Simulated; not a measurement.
# Bands by layer and vacuum level of monolayer T-TiBr2, part 4 of 4

Aim: the bands that angle-resolved photoemission would see on monolayer T-TiBr2, and the vacuum level.

DFT, PBEsol, plane-wave PAW, default files, scalar-relativistic (the session's first sound run).

So far, work function, upper face (eV): step 3 (relaxing the atoms, PBEsol) 3.66; step 4 (bands by layer, PBEsol) 3.59; step 5 (with spin–orbit coupling, PBEsol spin-orbit) 3.59.

## (7) With r²SCAN

This step: DFT, r2SCAN, plane-wave PAW, default files, scalar-relativistic.

System of this step: TiBr2. The cell holds 3 atoms: 2 Br and 1 Ti. Cell: a = 3.629 Å, b = 3.629 Å, c = 18.246 Å, α = 90.0°, β = 90.0°, γ = 120.0°. It derives from TiBr2. How the cell was made: sheets cut from a layered crystal; 1 sheet. Regions: L1, 1 atom (1 Br); L2, 1 atom (1 Ti); L3, 1 atom (1 Br). Vacuum lies along c.

The run is repeated with r²SCAN on the same cell, to see how much the levels hang on the functional.

Contents of input.yaml:

```yaml
crystal:
  lattice:
    - [3.6289999998, 0.0, 0.0]
    - [-1.8144999999, 3.1428061902, 0.0]
    - [0.0, 0.0, 18.246]
  atoms:
    - { symbol: Br, position: [0.3333333333, 0.6666666667, 0.586090747] }
    - { symbol: Ti, position: [0.0, 0.0, 0.5], spin: -0.6 }
    - { symbol: Br, position: [0.6666666667, 0.3333333333, 0.413909253] }
magnetization:
  spin_polarized: true
kpoints:
  mp_grid: { grid: [12, 12, 1] }
scf:
  occupations: { method: fermi_dirac, width: 0.02 }
  n_extra_bands: 8
hamiltonian:
  xc: r2scan
  pseudopotentials: { kind: paw }
output:
  forces: true
  write_potential: true
  volumetric_format: []
  eigenstates:
    kpoints:
      - [0.33333333, 0.33333333, 0.0]
      - [0.31666667, 0.31666667, 0.0]
      - [0.3, 0.3, 0.0]
      - [0.28333333, 0.28333333, 0.0]
      - [0.26666667, 0.26666667, 0.0]
      - [0.25, 0.25, 0.0]
      # [... 40 more points ...]
      - [0.36666667, 0.26666667, 0.0]
      - [0.35, 0.3, 0.0]
    e_range: [-8.0, 6.0]
    unfold:
      supercell_matrix: [[1, 0, 0], [0, 1, 0], [0, 0, 1]]
      layers:
        axis: 3
        edges: [0.194683, 0.435432, 0.467116, 0.532884, 0.564568, 0.805317]
```

Launch:

```sh
$ dft run input.yaml --threads 2 --pin off --max-ram 4096MiB --backend cpu --events-out ev --progress --plain --runs-dir out
```

Numbers of over 12 decimals in the logs are rounded to 6 here.

Output:

```text
[...]
Crystal: 3 atoms, lattice volume = 208.100 Å³
Basis set: ecut = 500 eV, 5311 PW (Γ), exchange–correlation on 108×108×540 points (64 copies of the dense FFT grid, shifted against one another)
Bands: 21, of which v1, the nominal top of the filled ones, is band 13 counted from 1 (12 counted from 0)
Symmetry: 12 space group operations
[...]
k-points: 19 of 144
[...]
Starting moments: Σ|m| = 0.6 μB on 1 of 3 sites
[...]
SCF iter  18: F=-8093.998718 eV  HF=-8093.998718 eV  |F-HF|=1.55e-9  |Δ(HF+E_count)|=   2.12e-8  Δρ=1.13e-6 (↑3.07e-7 ↓1.13e-6)  dr2=1.54e-9  dr2_τ=4.86e-11  dr2_m=6.95e-10  M=-2.000 μB ∫|m|=2.057 μB  ethr=4.16e-11  ⟨swp⟩=10.7  Hψ=4775  notcnv=0
SCF 1 converged in 18 iterations: F = -8093.998718 eV  dr2 = 1.54e-9
[...]
Symmetry: 4 space group operations
k-points: 43 of 144
[...]
SCF iter   4: F=—  HF=-8093.998691 eV  |F-HF|=—  |Δ(HF+E_count)|=   1.51e-2  Δρ=7.56e-5 (↑1.99e-5 ↓7.56e-5)  dr2=1.63e-5  dr2_τ=2.73e-7  dr2_m=2.90e-6  M=-2.000 μB ∫|m|=2.057 μB  ethr=3.38e-6  ⟨swp⟩=1.0  Hψ=4903  notcnv=0
an SCF along what the orbitals of the run's state read of its open shells (or to have them read: on a GPU, or by another smearing), with 8 of the crystal's symmetry operations given up (43 k-points in place of 19), reached no lower state that the run goes on to. This is no proof of a minimum
[...]
this state was not tested for a lower state beside it, because the mixer in use, unlike msr1, does not test its closes by its own steps (another_mixer; see scf.mixing.algorithm and scf.lower_state_search)
[...]
SCF converged after 18 iterations
Magnetization: -2.0000 μB (12.0000 up, 14.0000 down)
Absolute magnetization: 2.0563 μB (∫|ρ↑−ρ↓|, with the PAW one-centre terms)
[...]
Per-site moments (μB) at R_I (Å): [(-0.013915, 1.080193), (-1.520484, 1.080193), (-0.013915, 1.080193)]
Free energy (F): -8093.998718 eV
[...]
Internal energy: -8093.996639 eV  (E = F + TS)
E sigma→0 (E₀):  -8093.997679 eV
Entropy (-TS):   -0.002078 eV (-0.693 meV/atom)
Fermi energy:    0.464845 eV
[...]
--- Forces (eV/Å), atoms counted from 1 ---
  atom   1  Br     0.00000000    -0.00000000     0.45207665
  atom   2  Ti    -0.00000000     0.00000000     0.00000000
  atom   3  Br    -0.00000000     0.00000000    -0.45207665
  max |Σ_I F_I| component: 9.25e-18 eV/Å
--- Band table (eV; the first three rows and the last of 38) ---
  k-point 0 ↑: bands = [... 9 lower, -4.1706, -3.1189, -3.1189, 1.7070, 2.1765, 2.1765, 3.0088, 3.0088, ... 4 higher]
  k-point 1 ↑: bands = [... 9 lower, -3.9956, -3.4496, -3.2056, 1.7430, 2.1505, 2.2920, 2.8457, 2.9949, ... 4 higher]
  k-point 2 ↑: bands = [... 9 lower, -4.2148, -3.9502, -3.4236, 1.6762, 2.2265, 2.5786, 2.6842, 2.9866, ... 4 higher]
  k-point 18 ↓: bands = [... 9 lower, -5.2770, -4.8154, -4.8154, 0.1961, 0.1961, 0.5902, 2.5803, 2.5803, ... 4 higher]
```

The job ended after 2.1 min (2 threads of Intel Xeon 6975P-C (Granite Rapids), shared host; peak memory 1.6 GiB; 4 min of CPU time).

This step gave:

| Item | Value |
| --- | --- |
| free energy | -8093.9987 eV |
| energy at zero smearing | -8093.9977 eV |
| smearing term TS | 0.002078 eV |
| Fermi energy | 0.4648 eV |
| magnetization | -2.000 μB |
| absolute magnetization | 2.056 μB |
| site moments | -0.01392, -1.520, -0.01392 μB |
| symmetry operations | 12 |
| work function, upper face | 3.708 eV |
| work function, lower face | 3.708 eV |

A(k,E), total, spin up over k along the path and E. Zero: Fermi level.

Ten even steps from '0' (0.04 eV⁻¹) to '9' (4.04 eV⁻¹), each cell a mean:
```
000000134555555544211233310000
000100002334443321001122221000
345554211134443211135666665443
765435775556665556887655566777
655443346665456776532111111246
123445555556665532100000001221
000001111111211122222111122100
000000000000000000011222210000
000000000000000000000000000000
000000000000000000000000000000
000000000000000000000000000000
000000000000000000000000000000
000000000000000000000000000000
000000000000110000000000000000
000000001235554211000000000000
000001245553235544332111100000
112346666657876676666665542211
677764343332123333223466789876
455444443100000123433211112454
865455432110001123454222223468
122221001222222211113333333321
000000000000000000000112211000
```
Columns: k along the path (Å⁻¹) from 0 to 2.73; rows upwards: E (eV) from -7.7 to 4.47.

Peaks of A(k,E) at the labelled points: for each region the eleven nearest the zero at most, each over 6 % of that point's highest, and the highest may be left out; weight and spread sum the levels within three half widths or 0.3 eV, so near peaks share levels. Peaks of the spectral function, the first 40 of 75 rows:

| point | weight on | E (eV) | A (1/eV) | weight near the peak | rms spread of levels (eV) |
| --- | --- | --- | --- | --- | --- |
| K | total | -6.48 | 7.437 | 6 | 0.129 |
| K | total | -5.62 | 4.64 | 6 | 0.216 |
| K | total | -5.24 | 6.854 | 6 | 0.216 |
| K | total | -0.26 | 3.615 | 3 | 0.186 |
| K | total | 0.08 | 2.423 | 3 | 0.186 |
| K | total | 2.18 | 5.921 | 5 | 0.158 |
| K | total | 2.82 | 3.983 | 4 | 0.256 |
| K | top | -6.46 | 2.421 | 1.952 | 0.13 |
| K | top | -5.64 | 1.621 | 1.894 | 0.225 |
| K | top | -5.24 | 1.987 | 1.894 | 0.225 |
| K | top | -0.26 | 0.213 | 0.152 | 0.166 |
| K | top | 2.18 | 0.424 | 0.335 | 0.145 |
| K | top | 2.82 | 0.33 | 0.305 | 0.254 |
| K | middle | -6.52 | 0.84 | 0.661 | 0.124 |
| K | middle | -5.24 | 1.226 | 0.844 | 0.131 |
| K | middle | -0.26 | 2.684 | 2.201 | 0.183 |
| K | middle | 2.2 | 4.149 | 3.511 | 0.157 |
| K | middle | 2.82 | 2.653 | 2.779 | 0.255 |
| Γ | total | -4.76 | 8.695 | 6 | 0.076 |
| Γ | total | -3.6 | 6.656 | 4 | 0.019 |
| Γ | total | -0.96 | 3.474 | 2 | 0 |
| Γ | total | -0.34 | 2.059 | 1 | 0 |
| Γ | total | 1.8 | 6.052 | 5 | 0.234 |
| Γ | total | 2.58 | 5.144 | 4 | 0.218 |
| Γ | total | 3.04 | 3.074 | 4 | 0.218 |
| Γ | total | 3.92 | 6.498 | 6 | 0.235 |
| Γ | top | -6.94 | 0.587 | 0.494 | 0.134 |
| Γ | top | -4.76 | 2.559 | 1.761 | 0.076 |
| Γ | top | -3.6 | 2.506 | 1.53 | 0.019 |
| Γ | top | -0.96 | 0.158 | 0.067 | 0 |
| Γ | top | -0.34 | 0.219 | 0.11 | 0 |
| Γ | top | 1.26 | 0.315 | 0.22 | 0.232 |
| Γ | top | 1.86 | 0.636 | 0.358 | 0.074 |
| Γ | top | 2.66 | 1.017 | 0.935 | 0.223 |
| Γ | top | 3.06 | 0.877 | 0.935 | 0.223 |
| Γ | top | 3.8 | 1.49 | 1.144 | 0.131 |
| Γ | top | 4.4 | 0.717 | 1.07 | 0.249 |
| Γ | middle | -7.12 | 0.696 | 0.6 | 0.134 |
| Γ | middle | -4.76 | 1.35 | 0.942 | 0.077 |
| Γ | middle | -3.62 | 0.27 | 0.123 | 0.019 |

From the Fermi level. Planar mean, electrostatic potential against z:

| z (Å) | planar mean, electrostatic potential (eV) |
| --- | --- |
| 0.0 | 3.71 |
| 0.5 | 3.71 |
| 1.0 | 3.71 |
| 1.5 | 3.71 |
| 2.0 | 3.71 |
| 2.5 | 3.71 |
| 3.0 | 3.71 |
| 3.5 | 3.71 |
| 4.0 | 3.71 |
| 4.5 | 3.71 |
| 5.0 | 3.70 |
| 5.5 | 3.65 |
| 6.0 | 3.39 |
| 6.5 | 2.08 |
| 7.0 | -4.87 |
| 7.5 | -11.8 |
| 8.0 | -9.11 |
| 8.5 | -6.02 |
| 9.0 | -8.70 |
| 9.5 | -7.64 |
| 10.0 | -6.11 |
| 10.5 | -11.6 |
| 11.0 | -9.40 |
| 11.5 | -0.0626 |
| 12.0 | 2.98 |
| 12.5 | 3.57 |
| 13.0 | 3.68 |
| 13.5 | 3.70 |
| 14.0 | 3.71 |
| 14.5 | 3.71 |
| 15.0 | 3.71 |
| 15.5 | 3.71 |
| 16.0 | 3.71 |
| 16.5 | 3.71 |
| 17.0 | 3.71 |
| 17.5 | 3.71 |
| 18.0 | 3.71 |

Levels are drawn here with a half width of 0.2 eV, so heights of A(k,E) don't compare between steps with other widths.

Side by side:

| quantity | this run | base run | difference |
| --- | --- | --- | --- |
| work function, upper face (eV) | 3.7079 | 3.5864 | 0.122 |
| work function, lower face (eV) | 3.7079 | 3.5864 | 0.122 |

One result that differs is the work function, upper face, 3.71 eV against 3.59 eV.

The cell carries a net spin moment of 2.00 μB and an absolute one of 2.06 μB.

## (8) Other settings

This step: DFT, PBEsol, plane-wave PAW, default files, with spin-orbit coupling; changed: hamiltonian.pseudopotentials = {"kind": "paw_fr"}, magnetization = {"noncollinear": true, "spin_orbit": true}.

Some settings are changed to see whether the read-outs move.

Contents of input.yaml:

```yaml
crystal:
  lattice:
    - [3.6289999998, 0.0, 0.0]
    - [-1.8144999999, 3.1428061902, 0.0]
    - [0.0, 0.0, 18.246]
  atoms:
    - { symbol: Br, position: [0.3333333333, 0.6666666667, 0.586090747] }
    - { symbol: Ti, position: [0.0, 0.0, 0.5], spin: 0.6, spin_axis: [0, 0, -1] }
    - { symbol: Br, position: [0.6666666667, 0.3333333333, 0.413909253] }
magnetization:
  noncollinear: true
  spin_orbit: true
kpoints:
  mp_grid: { grid: [12, 12, 1] }
scf:
  occupations: { method: fermi_dirac, width: 0.02 }
  n_extra_bands: 8
hamiltonian:
  xc: pbesol
  pseudopotentials: { kind: paw_fr }
output:
  forces: true
  write_potential: true
  volumetric_format: []
  dos:
    projected: true
    de: 0.05
    e_range: [-30, 12]
    method: { smearing: { sigma: 0.12, scheme: gaussian } }
```

Output:

```text
[...]
Crystal: 3 atoms, lattice volume = 208.100 Å³
Basis set: ecut = 420 eV, 4021 PW (Γ), exchange–correlation on 50×50×250 points (8 copies of the dense FFT grid, shifted against one another)
Bands: 34, of which v1, the nominal top of the filled ones, is band 26 counted from 1 (25 counted from 0)
Symmetry: 6 space group operations + 6 with time reversal
[...]
k-points: 19 of 144 (time reversal used)
Projection manifold: j_resolved (fully-relativistic pseudo-atomic orbitals)
[...]
Starting moments: Σ|m| = 0.6 μB on 1 of 3 sites
[...]
SCF iter   1: F=—  HF=-7951.021485 eV  |F-HF|=—  |Δ(HF+E_count)|=         —  Δρ=1.41e-2  dr2=1.16e0  dr2_m=2.44e-2  ethr=3.10e-3  |M|=5.60e-1 ∫|m|=5.79e-1 μB  |m|>n=1.7e-1 m-floor=1.7e-1 τ_xc=1.9e-16 mc-row=1.7e-1  β_m=0.30  ⟨swp⟩=12.6  Hψ=4124  notcnv=0
[...]
SCF iter  33: F=-7950.803050 eV  HF=-7950.803050 eV  |F-HF|=5.37e-11  |Δ(HF+E_count)|=   1.43e-8  Δρ=6.15e-7  dr2=1.36e-10  dr2_m=1.91e-10  ethr=4.83e-12  |M|=1.40e0 ∫|m|=1.44e0 μB  |m|>n=0.0e0 m-floor=0.0e0 τ_xc=5.8e-3 mc-row=0.0e0 uncertified=1402  ⟨swp⟩=9.3  Hψ=4188  notcnv=0
[...]
SCF 1 converged in 33 iterations: F = -7950.803050 eV  dr2 = 1.36e-10
[...]
SCF converged after 33 iterations
Magnetization: |M| = 1.4048 μB,  M = (-0.0000, +0.0000, -1.4048) μB
Absolute magnetization: 1.4447 μB (∫|m|, with the PAW one-centre terms)
  site 0: m = (-0.0000, -0.0000, -0.0099) μB, |m| = 0.0099 μB  (R = 1.08 Å)
  site 1: m = (-0.0000, +0.0000, -1.0467) μB, |m| = 1.0467 μB  (R = 1.08 Å)
  site 2: m = (-0.0000, -0.0000, -0.0099) μB, |m| = 0.0099 μB  (R = 1.08 Å)
Free energy (F): -7950.803050 eV
[...]
Internal energy: -7950.799182 eV  (E = F + TS)
E sigma→0 (E₀):  -7950.801116 eV
Entropy (-TS):   -0.003868 eV (-1.289 meV/atom)
Fermi energy:    0.565526 eV
[...]
--- Forces (eV/Å), atoms counted from 1 ---
  atom   1  Br     0.00000000     0.00000000     0.13847701
  atom   2  Ti     0.00000000     0.00000000     0.00000000
  atom   3  Br    -0.00000000     0.00000000    -0.13847701
  max |Σ_I F_I| component: 2.78e-17 eV/Å
--- Band table (eV; the first three rows and the last of 19) ---
  k-point 0: bands = [... 22 lower, -2.6559, -2.6245, -0.0638, -0.0628, 0.0534, 1.0566, 1.0809, 1.0844, ... 4 higher]
  k-point 1: bands = [... 22 lower, -2.8672, -2.8154, -0.0908, 0.0390, 0.1509, 1.0057, 1.1669, 1.1866, ... 4 higher]
  k-point 2: bands = [... 22 lower, -3.1624, -3.0906, -0.2359, 0.2692, 0.3737, 0.8241, 1.3829, 1.4301, ... 4 higher]
  k-point 18: bands = [... 22 lower, -4.4355, -4.3954, 0.5202, 0.5417, 0.5918, 1.6371, 1.6454, 1.6937, ... 4 higher]
```

The job ended after 89 s (2 threads; peak memory 0.98 GiB; 2.9 min of CPU time).

Numbers from this step:

```yaml
free_energy: -7950.8031 eV
energy_at_zero_smearing: -7950.8011 eV
smearing_term_ts: 0.003868 eV
fermi_energy: 0.5655 eV
magnetization: 1.405 μB
absolute_magnetization: 1.445 μB
symmetry_operations: 6
dos_at_the_fermi_level: 2.602 states/eV/cell
work_function_upper_face: 3.586 eV
work_function_lower_face: 3.586 eV
```

The two runs compared:

| quantity | this run | base run | difference |
| --- | --- | --- | --- |
| work function, upper face (eV) | 3.586 | 3.5864 | -4.0e-4 |
| work function, lower face (eV) | 3.586 | 3.5864 | -4.0e-4 |
| DOS at the Fermi level (states/eV/cell) | 2.6015 | 2.6336 | -0.0321 |

The work function move by 0.00 eV at most against the base run, so this change doesn't matter for them.

## (9) What came out

```yaml
work_function: 3.59 eV
```

What this shows: The Fermi level of monolayer T-TiBr2 lies 3.59 eV below the vacuum. At 21.2 eV the valence spectrum has its highest listed peaks within 10.8 eV at 0.2 eV (Ti 3d), 4.8 eV (Br 4p) and 6.4 eV (Br 4p). At 1486.7 eV the valence spectrum has its highest listed peaks within 13 eV at 4.8 eV (Br 4p) and 6.4 eV (Br 4p). The shell named is the one with most of the intensity, cross sections included, not always the one with most states there. In the main run, from 1486.7 eV towards hard X-rays the Br 4s share grows by 18 points, as its cross section falls more slowly with photon energy than those of the shells it gains on. With spin-orbit coupling on, the work function stays within 0.02 eV. With r²SCAN, the work function moves from 3.59 to 3.71 eV. The state is magnetic, reached from one typed start; no other magnetic start was tried. The in-plane lattice is the parent's, not this functional's own. Small or evenly spaced maxima in the DOS and spectra can be ripples of the k-mesh.

[Logs are printed without paths, hosts, clocks, repeated set-up lines and the standing remarks that a program may print on its own settings, such as how far it seeks lower states.]

[Hosts, paths, dates, database ids (printed as entryN), source tags and the programs' standing remarks are cut or masked in the printed files.]

[Maps of the electrostatic potential energy from the program leave out the sawtooth potential of an applied field or a dipole correction, so their vacuum need not be flat; work functions include it.]
